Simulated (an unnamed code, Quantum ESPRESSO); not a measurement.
# MoS2 sheet: optical absorption, part 2 of 4

Wanted: the polarisability per area and the absorbance of a MoS2 sheet. The cell is first relaxed with the unnamed code.

Quantum ESPRESSO 7.5; DFT, PBE, plane waves with norm-conserving potentials (PseudoDojo), scalar-relativistic, independent-particle optical response without local fields and without the non-local commutator.

So far: Set-up; Relaxation.

## Step 3: Ground state

First the ground state: is it a metal or has it a gap?

This step: DFT, PBE, plane waves with norm-conserving potentials (PseudoDojo), scalar-relativistic, ground state (Quantum ESPRESSO 7.5).

The cell differs from the one that the last finished run ended in (c 30.061 → 19.130 Å).

File scf.in:

```
&control
  calculation = 'scf'
  prefix = 'x'
  outdir = './tmp'
  pseudo_dir = './'
  verbosity = 'high'
/
&system
  ibrav = 0
  nat = 3
  ntyp = 2
  ecutwfc = 70
  occupations = 'smearing'
  smearing = 'fd'
  degauss = 0.003675
  nbnd = 17
/
&electrons
  conv_thr = 1e-09
  electron_maxstep = 100
/
ATOMIC_SPECIES
  Mo 1.0 Mo.upf
  S 1.0 S.upf
CELL_PARAMETERS angstrom
  3.184678895285 0.000000000029 0.000000000000
  -1.592339447668 2.758012826198 0.000000000000
  0.000000000000 0.000000000000 19.130296000000
ATOMIC_POSITIONS crystal
  Mo 1.000000000000 0.000000000000 0.500000000000
  S 0.666666666667 0.333333333333 0.418312269500
  S 0.666666666667 0.333333333333 0.581687730500
K_POINTS automatic
  8 8 1 0 0 0
```

On the command line:

```
mpirun -n 4 pw.x -nk 4 -in scf.in
```

Log:

```text
for quantum simulation of materials; please cite

     using ibrav=0 with symmetry is DISCOURAGED, use correct ibrav instead

     G-vector sticks info
     --------------------
     sticks:   dense  smooth     PW     G-vecs:    dense   smooth      PW
     Sum         691     691    199                89419    89419   14101

     Using Slab Decomposition

     bravais-lattice index     =            0
     lattice parameter (alat)  =       6.0182  a.u.
     unit-cell volume          =    1133.9143 (a.u.)^3
     number of atoms/cell      =            3
     number of atomic types    =            2
     number of electrons       =        26.00
     number of Kohn-Sham states=           17
     kinetic-energy cutoff     =      70.0000  Ry
     charge density cutoff     =     280.0000  Ry
     scf convergence threshold =      1.0E-09
     mixing beta               =       0.7000
     number of iterations used =            8  plain     mixing
     Exchange-correlation= PBE
                           (   1   4   3   4   0   0   0)

     celldm(1)=   6.018171  celldm(2)=   0.000000  celldm(3)=   0.000000
     celldm(4)=   0.000000  celldm(5)=   0.000000  celldm(6)=   0.000000

     crystal axes: (cart. coord. in units of alat)
               a(1) = (   1.000000   0.000000   0.000000 )
               a(2) = (  -0.500000   0.866025   0.000000 )
               a(3) = (   0.000000   0.000000   6.006978 )

     reciprocal axes: (cart. coord. in units 2 pi/alat)
               b(1) = (  1.000000  0.577350 -0.000000 )
               b(2) = ( -0.000000  1.154701  0.000000 )
               b(3) = (  0.000000 -0.000000  0.166473 )

     ./Mo.upf
     Pseudo is Norm-conserving + core correction, Zval = 14.0
     Generated using ONCVPSP code by D. R. Hamann
     Using radial grid of 1640 points,  6 beta functions with:
                l(1) =   0
                l(2) =   0
                l(3) =   1
                l(4) =   1
                l(5) =   2
                l(6) =   2

     ./S.upf
     Pseudo is Norm-conserving + core correction, Zval =  6.0
     Generated using ONCVPSP code by D. R. Hamann
     Using radial grid of 1146 points,  6 beta functions with:
                l(1) =   0
                l(2) =   0
                l(3) =   1
                l(4) =   1
                l(5) =   2
                l(6) =   2

     atomic species   valence    mass     pseudopotential
     Mo               14.00     1.00000     Mo( 1.00)
     S                 6.00     1.00000     S ( 1.00)

     12 Sym. Ops. (no inversion) found

                                    s                        frac. trans.

     [... symmetry matrices left out ...]
   Cartesian axes

     site n.     atom                  positions (alat units)
         1        Mo     tau(   1) = (   1.0000000   0.0000000   3.0034890  )
         2        S      tau(   2) = (   0.5000000   0.2886751   2.5127926  )
         3        S      tau(   3) = (   0.5000000   0.2886751   3.4941854  )

   Crystallographic axes

     site n.     atom                  positions (cryst. coord.)
         1        Mo     tau(   1) = (  1.0000000 -0.0000000  0.5000000  )
         2        S      tau(   2) = (  0.6666667  0.3333333  0.4183123  )
         3        S      tau(   3) = (  0.6666667  0.3333333  0.5816877  )

     number of k points=    10  Fermi-Dirac smearing, width (Ry)=  0.0037
                       cart. coord. in units 2pi/alat
        k(    1) = (   0.0000000   0.0000000   0.0000000), wk =   0.0312500
        k(    2) = (  -0.0000000   0.1443376   0.0000000), wk =   0.1875000
        k(    3) = (  -0.0000000   0.2886751   0.0000000), wk =   0.1875000
        k(    4) = (  -0.0000000   0.4330127   0.0000000), wk =   0.1875000
        k(    5) = (   0.0000000  -0.5773503   0.0000000), wk =   0.0937500
        k(    6) = (   0.1250000   0.2165064   0.0000000), wk =   0.1875000
        k(    7) = (   0.1250000   0.3608439   0.0000000), wk =   0.3750000
        k(    8) = (   0.1250000   0.5051815   0.0000000), wk =   0.3750000
        k(    9) = (   0.2500000   0.4330127   0.0000000), wk =   0.1875000
        k(   10) = (   0.2500000   0.5773503   0.0000000), wk =   0.1875000

                       cryst. coord.
        k(    1) = (   0.0000000   0.0000000   0.0000000), wk =   0.0312500
        k(    2) = (  -0.0000000   0.1250000   0.0000000), wk =   0.1875000
        k(    3) = (  -0.0000000   0.2500000   0.0000000), wk =   0.1875000
        k(    4) = (  -0.0000000   0.3750000   0.0000000), wk =   0.1875000
        k(    5) = (   0.0000000  -0.5000000   0.0000000), wk =   0.0937500
        k(    6) = (   0.1250000   0.1250000   0.0000000), wk =   0.1875000
        k(    7) = (   0.1250000   0.2500000   0.0000000), wk =   0.3750000
        k(    8) = (   0.1250000   0.3750000   0.0000000), wk =   0.3750000
        k(    9) = (   0.2500000   0.2500000   0.0000000), wk =   0.1875000
        k(   10) = (   0.2500000   0.3750000   0.0000000), wk =   0.1875000

     Dense  grid:    89419 G-vectors     FFT dimensions: (  36,  36, 200)

     Initial potential from superposition of free atoms

     starting charge      25.9985, renormalised to      26.0000

     negative rho (up, down):  3.924E-05 0.000E+00
     Starting wfcs are   18 randomized atomic wfcs

     Self-consistent Calculation

     iteration #  1     ecut=    70.00 Ry     beta= 0.70
     Davidson diagonalization with overlap

------------------
     ethr =  1.00E-02,  avg # of iterations =  3.0

     total energy              =    -184.62834985 Ry
     estimated scf accuracy    <       0.45827386 Ry

     iteration #  2     ecut=    70.00 Ry     beta= 0.70
     Davidson diagonalization with overlap

------------------
     ethr =  1.76E-03,  avg # of iterations =  3.0

     total energy              =    -184.01910047 Ry
     estimated scf accuracy    <       6.43360048 Ry

     iteration #  3     ecut=    70.00 Ry     beta= 0.70
     Davidson diagonalization with overlap

------------------
     ethr =  1.76E-03,  avg # of iterations =  2.8

     total energy              =    -184.89515330 Ry
     estimated scf accuracy    <       0.06680833 Ry

     iteration #  4     ecut=    70.00 Ry     beta= 0.70
     Davidson diagonalization with overlap

------------------
     ethr =  2.57E-04,  avg # of iterations =  1.7

     total energy              =    -184.89766620 Ry
     estimated scf accuracy    <       0.01060767 Ry

     iteration #  5     ecut=    70.00 Ry     beta= 0.70
     Davidson diagonalization with overlap

------------------
     ethr =  4.08E-05,  avg # of iterations =  2.0

     total energy              =    -184.89936430 Ry
     estimated scf accuracy    <       0.00008472 Ry

     iteration #  6     ecut=    70.00 Ry     beta= 0.70
     Davidson diagonalization with overlap

------------------
     ethr =  3.26E-07,  avg # of iterations =  4.8

     total energy              =    -184.89942346 Ry
     estimated scf accuracy    <       0.00000457 Ry

     iteration #  7     ecut=    70.00 Ry     beta= 0.70
     Davidson diagonalization with overlap

------------------
     ethr =  1.76E-08,  avg # of iterations =  2.9

     total energy              =    -184.89942467 Ry
     estimated scf accuracy    <       0.00000006 Ry

     iteration #  8     ecut=    70.00 Ry     beta= 0.70
     Davidson diagonalization with overlap

------------------
     ethr =  2.29E-10,  avg # of iterations =  4.1

     total energy              =    -184.89942471 Ry
     estimated scf accuracy    <       0.00000001 Ry

     iteration #  9     ecut=    70.00 Ry     beta= 0.70
     Davidson diagonalization with overlap

------------------
     ethr =  3.96E-11,  avg # of iterations =  3.1

     total energy              =    -184.89942471 Ry
     estimated scf accuracy    <          3.7E-09 Ry

     iteration # 10     ecut=    70.00 Ry     beta= 0.70
     Davidson diagonalization with overlap

------------------
     ethr =  1.42E-11,  avg # of iterations =  1.9

     End of self-consistent calculation

          k = 0.0000 0.0000 0.0000 ( 11089 PWs)   bands (ev):

   -61.6382 -35.7743 -35.5672 -35.5672 -14.8258 -13.5243  -6.3435  -3.3568
    -3.3568  -2.5123  -2.2537  -2.2537  -0.7481   2.0058   2.0058   2.2517
     2.2517

     occupation numbers
     1.0000   1.0000   1.0000   1.0000   1.0000   1.0000   1.0000   1.0000
     1.0000   1.0000   1.0000   1.0000   1.0000   0.0000   0.0000   0.0000
     0.0000

          k =-0.0000 0.1443 0.0000 ( 11142 PWs)   bands (ev):

   -61.6328 -35.7634 -35.6226 -35.5799 -14.6003 -13.4316  -6.0933  -3.8286
    -3.3247  -3.1222  -2.5917  -1.8191  -0.8867   1.7432   1.8035   2.0126
     2.3743

     occupation numbers
     1.0000   1.0000   1.0000   1.0000   1.0000   1.0000   1.0000   1.0000
     1.0000   1.0000   1.0000   1.0000   1.0000   0.0000   0.0000   0.0000
     0.0000

          k =-0.0000 0.2887 0.0000 ( 11202 PWs)   bands (ev):

   -61.6197 -35.7539 -35.7372 -35.6101 -14.0060 -13.1887  -5.7232  -4.5520
    -4.3056  -3.2286  -2.5358  -2.0669  -1.4642   1.4224   1.6023   2.1443
     3.0167

     occupation numbers
     1.0000   1.0000   1.0000   1.0000   1.0000   1.0000   1.0000   1.0000
     1.0000   1.0000   1.0000   1.0000   1.0000   0.0000   0.0000   0.0000
     0.0000

     [... further k points left out ...]

     the Fermi energy is     0.1385 ev

!    total energy              =    -184.89942471 Ry
     estimated scf accuracy    <          5.1E-11 Ry
     smearing contrib. (-TS)   =      -0.00000000 Ry
     internal energy E=F+TS    =    -184.89942471 Ry

     The total energy is F=E-TS. E is the sum of the following terms:
     one-electron contribution =   -1044.46096272 Ry
     hartree contribution      =     522.80033889 Ry
     xc contribution           =     -33.33782058 Ry
     ewald contribution        =     370.09901970 Ry

     convergence has been achieved in  10 iterations

     XML data file, charge density, pseudopotentials, collected wavefunctions

=------------------------------------------------------------------------------=
   JOB DONE.
=------------------------------------------------------------------------------=
```

Read-outs, printed or worked out from the files:

* total energy: -184.9 Ry
* gap on the k-mesh: 1.837 eV
* direct gap on the mesh: 1.984 eV

There is a gap, 1.84 eV on this mesh (points off the mesh can give less), so no carriers' term is needed.

[end of part 2 of 4]

[Machine, clock, banner and «Message from routine» lines are left out of the logs.]

[Logs are printed without paths, hosts, clocks, repeated set-up lines and the standing remarks that a program may print on its own settings, such as how far it seeks lower states.]

[Hosts, paths, dates, database ids (printed as entryN), source tags and the programs' standing remarks are cut or masked in the printed files.]
